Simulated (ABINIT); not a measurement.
## A GW run on LiBr (P6_3mc) in ABINIT, with inputs changed

What do changed inputs do to GW on LiBr (P6_3mc)?

Main program and level: ABINIT 10.8.3; LDA and many-body steps on it, plane waves.

**1. The starting structure**

It takes space group P6_3mc (No. 186, hexagonal). The conventional cell has a = 4.140 Å, b = 4.140 Å, c = 6.693 Å, α = 90.00°, β = 90.00°, γ = 120.00°. Nearest to Li lie 4 Br at 2.52 to 2.54 Å. Nearest to Br lie 4 Li at 2.52 to 2.54 Å. Farther neighbours and most contacts between anions are not listed.

The cell and positions are those that the Materials Project relaxed with its own functionals (PBE, PBE+U or r2SCAN), kept fixed. This is not the form that LiBr usually takes at ambient conditions.

**2. Screening, 3×3×2 mesh, 43 bands, screening to 87.1 eV**

This step: ABINIT 10.8.3; RPA screening on LDA, plane waves, norm-conserving pseudopotentials.

The RPA dielectric matrix is built and inverted for each q.

The input, run.abi:

```
acell 3*1.0 Angstrom
rprim 
  4.139870978409 -0.000000000002 0.000000000000
  -2.069935489203 3.585233435693 0.000000000000
  0.000000000000 0.000000000000 6.693291490000
ntypat 2
znucl 3 35
natom 4
typat 1 1 2 2
xred 
  0.666666666667 0.333333333333 0.876875240000
  0.333333333333 0.666666666667 0.376875240000
  0.666666666667 0.333333333333 0.498122760000
  0.333333333333 0.666666666667 0.998122760000
pp_dirpath "pseudos"
pseudos "Li.upf, Br.upf"
ecut 33
ngkpt 3 3 2
nshiftk 1
shiftk 0 0 0
kptopt 1
chksymbreak 0
istwfk *1
occopt 1
irdwfk 1
optdriver 3
nband 43
ecuteps 3.2
inclvkb 2
awtr 1
symchi 1
indata_prefix "in"
outdata_prefix "out"
tmpdata_prefix "tmp"
```

Command:

```sh
> OMP_NUM_THREADS=1 mpirun -n 4 abinit run.abi > log
```

The log of the run:

```text
.Version 10.8.3 of ABINIT. v10.8.2 released Aug 2026.

 Symmetries : space group P6_3 m c (#186); Bravais hP (primitive hexag.)
[... echo of the input left out ...]
== DATASET  1 ==================================================================
-   mpi_nproc: 4, omp_nthreads: 1 (-1 if OMP is not activated)

--- !DatasetInfo
iteration_state: {dtset: 1, }
dimensions: {natom: 4, nkpt: 6, mband: 43, nsppol: 1, nspinor: 1, nspden: 1, mpw: 6102, }
cutoff_energies: {ecut:  33.0, pawecutdg:  -1.0, }
electrons: {nelect:   2.00000000E+01, charge:   0.00000000E+00, occopt:   1.00000000E+00, tsmear:   1.00000000E-02, }

 SCREENING: Calculation of the susceptibility and dielectric matrices

 Based on a program developped by R.W. Godby, V. Olevano, G. Onida, and L. Reining.
 Incorporated in ABINIT by V. Olevano, G.-M. Rignanese, and M. Torrent.
.Using double precision arithmetic ; gwpc =  8

[... cell and pseudopotentials left out ...]
--------------------------------------------------------------------------------

 ==== K-mesh for the wavefunctions ====
 Number of points in the irreducible wedge :     6
[... list of points left out ...]
 Together with 12 symmetry operations and time-reversal symmetry
 yields    18 points in the full Brillouin Zone.

 ==== Q-mesh for the screening function ====
 Number of points in the irreducible wedge :     6
[... list of points left out ...]
 Together with 12 symmetry operations and time-reversal symmetry
 yields    18 points in the full Brillouin Zone.

 setmesh: FFT mesh size selected  =    27x   27x   48
          total number of points  =        34992

 vcoul_init : cutoff-mode = AUXILIARY_FUNCTION
 q-points for optical limit:   1
     1)      0.000010    0.000020    0.000030

- screening: taking advantage of time-reversal symmetry
- Maximum band index for partially occupied states nbvw = 10
- Remaining bands to be divided among processors   nbcw = 33
- Number of bands treated by each node ~8

 Number of electrons calculated from density =   20.0000; Expected =   20.0000
 average of density, n =  0.029832
 r_s =    2.0002
 omega_plasma =   16.6610 [eV]

 calculating chi0 at frequencies [eV] :
  1    0.000000E+00    0.000000E+00
  2    0.000000E+00    1.666097E+01

--------------------------------------------------------------------------------
  q-point number  1        q = ( 0.000000, 0.000000, 0.000000) [r.l.u.]
--------------------------------------------------------------------------------
[... chi0 elements left out ...]
 For q-point:  0.000010 0.000020 0.000030
  dielectric constant =   2.8086
  dielectric constant without local fields =   3.3539

  Average fulfillment of the sum rule on Im[epsilon] for q-point    1 :     52.36  [%]
[... wings left out ...]
  q-point number  2        q = ( 0.333333, 0.000000, 0.000000) [r.l.u.]
--------------------------------------------------------------------------------
[... chi0 elements left out ...]
  Average fulfillment of the sum rule on Im[epsilon] for q-point    2 :     62.33  [%]

 [... 4 further q-points ...]
```

The job ended after 5.5 s (4 MPI ranks of Arm Neoverse V2, shared host; peak memory 0.71 GiB).

Numbers from this step:

| Item | Value |
| --- | --- |
| ε∞ with local fields, on this mesh, along the program's q direction | 2.809 |
| the same without local fields | 3.354 |
| plasma frequency | 16.66 eV |
| plane waves in the screening matrix | 185 |

Local fields lower ε∞ by 16 %. On a Γ-centred mesh this coarse the value itself is usually too large, while a short band sum pulls it down.

**3. Base**

The self-energy is evaluated for the states that the input lists, and the levels follow from it, in one-shot runs by the linearised quasiparticle equation.

This step: G0W0 on LDA, plane waves, norm-conserving pseudopotentials.

run.abi: that of step 2 with these lines changed.

```diff
@@ -25,8 +25,15 @@
 irdwfk 1
-optdriver 3
+optdriver 4
 nband 43
+gwcalctyp 0
+ecutsigx 33
+symsigma 1
+nkptgw 1
+kptgw 
+  0.0000000000 0.0000000000 0.0000000000
+bdgw 
+  8 12
 ecuteps 3.2
-inclvkb 2
-awtr 1
-symchi 1
+irdscr 1
+ppmodel 1
 indata_prefix "in"
```

The log of the run:

```text
.Version 10.8.3 of ABINIT. v10.8.2 released Aug 2026.

 Symmetries : space group P6_3 m c (#186); Bravais hP (primitive hexag.)
[... echo of the input left out ...]
== DATASET  1 ==================================================================
-   mpi_nproc: 4, omp_nthreads: 1 (-1 if OMP is not activated)

--- !DatasetInfo
iteration_state: {dtset: 1, }
dimensions: {natom: 4, nkpt: 6, mband: 43, nsppol: 1, nspinor: 1, nspden: 1, mpw: 6102, }
cutoff_energies: {ecut:  33.0, pawecutdg:  -1.0, }
electrons: {nelect:   2.00000000E+01, charge:   0.00000000E+00, occopt:   1.00000000E+00, tsmear:   1.00000000E-02, }

 SIGMA: Calculation of the GW corrections

 Based on a program developped by R.W. Godby, V. Olevano, G. Onida, and L. Reining.
 Incorporated in ABINIT by V. Olevano, G.-M. Rignanese, and M. Torrent.
.Using double precision arithmetic ; gwpc =  8

[... cell and pseudopotentials left out ...]
--------------------------------------------------------------------------------

 ==== K-mesh for the wavefunctions ====
 Number of points in the irreducible wedge :     6
[... list of points left out ...]
 Together with 12 symmetry operations and time-reversal symmetry
 yields    18 points in the full Brillouin Zone.

 ==== Q-mesh for screening function ====
 Number of points in the irreducible wedge :     6
[... list of points left out ...]
 Together with 12 symmetry operations and time-reversal symmetry
 yields    18 points in the full Brillouin Zone.

 vcoul_init : cutoff-mode = AUXILIARY_FUNCTION
 q-points for optical limit:   1
     1)      0.000010    0.000020    0.000030
 setmesh: FFT mesh size selected  =    36x   36x   72
          total number of points  =        93312

 Number of electrons calculated from density =   20.0000; Expected =   20.0000
 average of density, n =  0.029832
 r_s =    2.0002
 omega_plasma =   16.6610 [eV]

 === KS Band Gaps ===
  >>>> For spin  1
   Minimum direct gap =   4.6339 [eV], located at k-point      :   0.0000  0.0000  0.0000
   Fundamental gap    =   4.6339 [eV], Top of valence bands at :   0.0000  0.0000  0.0000
                                       Bottom of conduction at :   0.0000  0.0000  0.0000
 SIGMA fundamental parameters:
 PLASMON POLE MODEL  1
 number of plane-waves for SigmaX                 6039
 number of plane-waves for SigmaC and W            185
 number of plane-waves for wavefunctions          6039
 number of bands                                    43
 number of independent spin polarizations            1
 number of spinorial components                      1
 number of k-points in IBZ                           6
 number of q-points in IBZ                           6
 number of symmetry operations                      12
 number of k-points in BZ                           18
 number of q-points in BZ                           18
 number of frequencies for dSigma/dE                 9
 frequency step for dSigma/dE [eV]                0.25
 number of omega for Sigma on real axis              0
 max omega for Sigma on real axis  [eV]           0.00
 zcut for avoiding poles [eV]                     0.10

 EPSILON^-1 parameters (SCR file):
 dimension of the eps^-1 matrix on file            185
 dimension of the eps^-1 matrix used               185
 number of plane-waves for wavefunctions          6039
 number of bands                                    43
 number of q-points in IBZ                           6
 number of frequencies                               2
 number of real frequencies                          1
 number of imag frequencies                          1

 matrix elements of self-energy operator (all in [eV])

 Perturbative Calculation

--- !SelfEnergy_ee
iteration_state: {dtset: 1, }
kpoint     : [   0.000,    0.000,    0.000, ]
spin       : 1
KS_gap     :    4.634
QP_gap     :    6.981
Delta_QP_KS:    2.347
data: !SigmaeeData |
     Band     E0 <VxcDFT>   SigX SigC(E0)      Z dSigC/dE  Sig(E)    E-E0       E
        8  -1.089 -12.919 -16.584   2.452   0.819  -0.221 -13.912  -0.993  -2.082
        9  -1.089 -12.919 -16.584   2.452   0.819  -0.221 -13.912  -0.993  -2.082
       10  -1.047 -12.934 -16.521   2.403   0.820  -0.220 -13.905  -0.971  -2.018
       11   3.587  -7.533  -3.325  -2.601   0.856  -0.168  -6.157   1.376   4.963
       12   5.619  -8.015  -3.455  -2.632   0.852  -0.174  -6.373   1.641   7.261

== END DATASET(S) ==============================================================
================================================================================

 -outvars: echo values of variables after computation  --------
           etotal      0.0000000000E+00
            nband          43
             nkpt           6
          spgroup         186
 [... the other variables as echoed above ...]

 Calculation completed.
```

Run time: 2.5 s. Hardware: 4 MPI ranks; peak memory 0.16 GiB.

Numbers from this step:

```
G0W0 gap on the points computed              : 6.981 eV
starting gap on the mesh                     : 4.634 eV
k of the valence top                         : 0, 0, 0
k of the conduction bottom                   : 0, 0, 0
Z at the valence top                         : 0.82
Z at the conduction bottom                   : 0.856
least direct G0W0 gap on the computed points : 6.981 eV
```

The gap on the mesh goes from 4.63 eV to 6.98 eV, a correction of +2.35 eV.

**4. Smaller part of the screening matrix**

run.abi: that of step 3 with these lines changed.

```diff
@@ -35,3 +35,3 @@
   8 12
-ecuteps 3.2
+ecuteps 1.6
 irdscr 1
```

The log of the run:

```text
.Version 10.8.3 of ABINIT. v10.8.2 released Aug 2026.

 Symmetries : space group P6_3 m c (#186); Bravais hP (primitive hexag.)
[... echo of the input left out ...]
== DATASET  1 ==================================================================
-   mpi_nproc: 4, omp_nthreads: 1 (-1 if OMP is not activated)

--- !DatasetInfo
iteration_state: {dtset: 1, }
dimensions: {natom: 4, nkpt: 6, mband: 43, nsppol: 1, nspinor: 1, nspden: 1, mpw: 6102, }
cutoff_energies: {ecut:  33.0, pawecutdg:  -1.0, }
electrons: {nelect:   2.00000000E+01, charge:   0.00000000E+00, occopt:   1.00000000E+00, tsmear:   1.00000000E-02, }

 SIGMA: Calculation of the GW corrections

 Based on a program developped by R.W. Godby, V. Olevano, G. Onida, and L. Reining.
 Incorporated in ABINIT by V. Olevano, G.-M. Rignanese, and M. Torrent.
.Using double precision arithmetic ; gwpc =  8

[... cell and pseudopotentials left out ...]
--------------------------------------------------------------------------------

 ==== K-mesh for the wavefunctions ====
 Number of points in the irreducible wedge :     6
[... list of points left out ...]
 Together with 12 symmetry operations and time-reversal symmetry
 yields    18 points in the full Brillouin Zone.

 ==== Q-mesh for screening function ====
 Number of points in the irreducible wedge :     6
[... list of points left out ...]
 Together with 12 symmetry operations and time-reversal symmetry
 yields    18 points in the full Brillouin Zone.

 vcoul_init : cutoff-mode = AUXILIARY_FUNCTION
 q-points for optical limit:   1
     1)      0.000010    0.000020    0.000030
 setmesh: FFT mesh size selected  =    36x   36x   72
          total number of points  =        93312

 Number of electrons calculated from density =   20.0000; Expected =   20.0000
[...]
number of q-points in IBZ                           6
 number of symmetry operations                      12
 number of k-points in BZ                           18
 number of q-points in BZ                           18
 number of frequencies for dSigma/dE                 9
 frequency step for dSigma/dE [eV]                0.25
 number of omega for Sigma on real axis              0
 max omega for Sigma on real axis  [eV]           0.00
 zcut for avoiding poles [eV]                     0.10

 EPSILON^-1 parameters (SCR file):
 dimension of the eps^-1 matrix on file            185
 dimension of the eps^-1 matrix used                67
 number of plane-waves for wavefunctions          6039
 number of bands                                    43
 number of q-points in IBZ                           6
 number of frequencies                               2
 number of real frequencies                          1
 number of imag frequencies                          1

 matrix elements of self-energy operator (all in [eV])

 Perturbative Calculation

--- !SelfEnergy_ee
iteration_state: {dtset: 1, }
kpoint     : [   0.000,    0.000,    0.000, ]
spin       : 1
KS_gap     :    4.634
QP_gap     :    6.979
Delta_QP_KS:    2.345
data: !SigmaeeData |
     Band     E0 <VxcDFT>   SigX SigC(E0)      Z dSigC/dE  Sig(E)    E-E0       E
        8  -1.089 -12.919 -16.584   2.406   0.826  -0.211 -13.959  -1.039  -2.128
        9  -1.089 -12.919 -16.584   2.406   0.826  -0.211 -13.959  -1.039  -2.128
       10  -1.047 -12.934 -16.521   2.360   0.827  -0.209 -13.949  -1.015  -2.062
       11   3.587  -7.533  -3.325  -2.656   0.857  -0.167  -6.203   1.330   4.917
       12   5.619  -8.015  -3.455  -2.677   0.853  -0.173  -6.410   1.605   7.224

== END DATASET(S) ==============================================================
================================================================================

 -outvars: echo values of variables after computation  --------
           etotal      0.0000000000E+00
            nband          43
             nkpt           6
          spgroup         186
 [... the other variables as echoed above ...]

 Calculation completed.
```

Wall time 2.1 s (4 MPI ranks); peak memory 0.14 GiB.

Numbers from this step:

```yaml
g0w0_gap_on_the_points_computed: 6.979 eV
starting_gap_on_the_mesh: 4.634 eV
k_of_the_valence_top: 0, 0, 0
k_of_the_conduction_bottom: 0, 0, 0
z_at_the_valence_top: 0.827
z_at_the_conduction_bottom: 0.857
least_direct_g0w0_gap_on_the_computed_points: 6.979 eV
```

**5. Scissors in G**

run.abi: that of step 4 with these lines changed.

```diff
@@ -35,5 +35,6 @@
   8 12
-ecuteps 1.6
+ecuteps 3.2
 irdscr 1
 ppmodel 1
+mbpt_sciss 0.5 eV
 indata_prefix "in"
```

The log of the run:

```text
.Version 10.8.3 of ABINIT. v10.8.2 released Aug 2026.

 Symmetries : space group P6_3 m c (#186); Bravais hP (primitive hexag.)
[... echo of the input left out ...]
== DATASET  1 ==================================================================
-   mpi_nproc: 4, omp_nthreads: 1 (-1 if OMP is not activated)

--- !DatasetInfo
iteration_state: {dtset: 1, }
dimensions: {natom: 4, nkpt: 6, mband: 43, nsppol: 1, nspinor: 1, nspden: 1, mpw: 6102, }
cutoff_energies: {ecut:  33.0, pawecutdg:  -1.0, }
electrons: {nelect:   2.00000000E+01, charge:   0.00000000E+00, occopt:   1.00000000E+00, tsmear:   1.00000000E-02, }

 SIGMA: Calculation of the GW corrections

 Based on a program developped by R.W. Godby, V. Olevano, G. Onida, and L. Reining.
 Incorporated in ABINIT by V. Olevano, G.-M. Rignanese, and M. Torrent.
.Using double precision arithmetic ; gwpc =  8

[... cell and pseudopotentials left out ...]
--------------------------------------------------------------------------------

 ==== K-mesh for the wavefunctions ====
 Number of points in the irreducible wedge :     6
[... list of points left out ...]
 Together with 12 symmetry operations and time-reversal symmetry
 yields    18 points in the full Brillouin Zone.

 ==== Q-mesh for screening function ====
 Number of points in the irreducible wedge :     6
[... list of points left out ...]
 Together with 12 symmetry operations and time-reversal symmetry
 yields    18 points in the full Brillouin Zone.

 vcoul_init : cutoff-mode = AUXILIARY_FUNCTION
 q-points for optical limit:   1
     1)      0.000010    0.000020    0.000030
 setmesh: FFT mesh size selected  =    36x   36x   72
          total number of points  =        93312

 Number of electrons calculated from density =   20.0000; Expected =   20.0000
[...]
number of symmetry operations                      12
 number of k-points in BZ                           18
 number of q-points in BZ                           18
 number of frequencies for dSigma/dE                 9
 frequency step for dSigma/dE [eV]                0.25
 number of omega for Sigma on real axis              0
 max omega for Sigma on real axis  [eV]           0.00
 zcut for avoiding poles [eV]                     0.10
 scissor energy [eV]                              0.50

 EPSILON^-1 parameters (SCR file):
 dimension of the eps^-1 matrix on file            185
 dimension of the eps^-1 matrix used               185
 number of plane-waves for wavefunctions          6039
 number of bands                                    43
 number of q-points in IBZ                           6
 number of frequencies                               2
 number of real frequencies                          1
 number of imag frequencies                          1

 matrix elements of self-energy operator (all in [eV])

 Perturbative Calculation

--- !SelfEnergy_ee
iteration_state: {dtset: 1, }
kpoint     : [   0.000,    0.000,    0.000, ]
spin       : 1
KS_gap     :    4.634
QP_gap     :    7.034
Delta_QP_KS:    2.400
data: !SigmaeeData |
     Band     E0 <VxcDFT>   SigX SigC(E0)      Z dSigC/dE  Sig(E)    E-E0       E
        8  -1.089 -12.919 -16.584   2.469   0.820  -0.220 -13.900  -0.980  -2.069
        9  -1.089 -12.919 -16.584   2.469   0.820  -0.220 -13.900  -0.980  -2.069
       10  -1.047 -12.934 -16.521   2.420   0.820  -0.219 -13.892  -0.958  -2.005
       11   3.587  -7.533  -3.325  -2.608   0.856  -0.168  -6.091   1.442   5.029
       12   5.619  -8.015  -3.455  -2.639   0.852  -0.174  -6.305   1.710   7.329

== END DATASET(S) ==============================================================
================================================================================

 -outvars: echo values of variables after computation  --------
           etotal      0.0000000000E+00
            nband          43
             nkpt           6
          spgroup         186
 [... the other variables as echoed above ...]

 Calculation completed.
```

The job ended after 2.5 s (4 MPI ranks; peak memory 0.16 GiB; 9.5 s of CPU time).

Numbers from this step:

```yaml
g0w0_gap_on_the_points_computed: 7.034 eV
starting_gap_on_the_mesh: 4.634 eV
k_of_the_valence_top: 0, 0, 0
k_of_the_conduction_bottom: 0, 0, 0
z_at_the_valence_top: 0.82
z_at_the_conduction_bottom: 0.856
least_direct_g0w0_gap_on_the_computed_points: 7.034 eV
```

[end of part 1 of 2]

[Paths, hosts, dates, memory and timing lines, banners, echoed tables and standing remarks are left out of the program output.]

[Logs are printed without paths, hosts, clocks, repeated set-up lines and the standing remarks that a program may print on its own settings, such as how far it seeks lower states.]

[Runs of the session that timed out or met a known fault of the program may be left out.]

[Hosts, paths, dates, database ids (printed as entryN), source tags and the programs' standing remarks are cut or masked in the printed files.]

[G0W0 gaps are taken among the corrected bands and points alone; a level outside them can change the order at an edge.]

[Where the unnamed code stands beside ABINIT at settings called matched, ABINIT's density can come from a denser mesh and the files from another edition; pairs whose starting gaps differed by over 0.03 eV were left out, so agreement reads better than it is.]
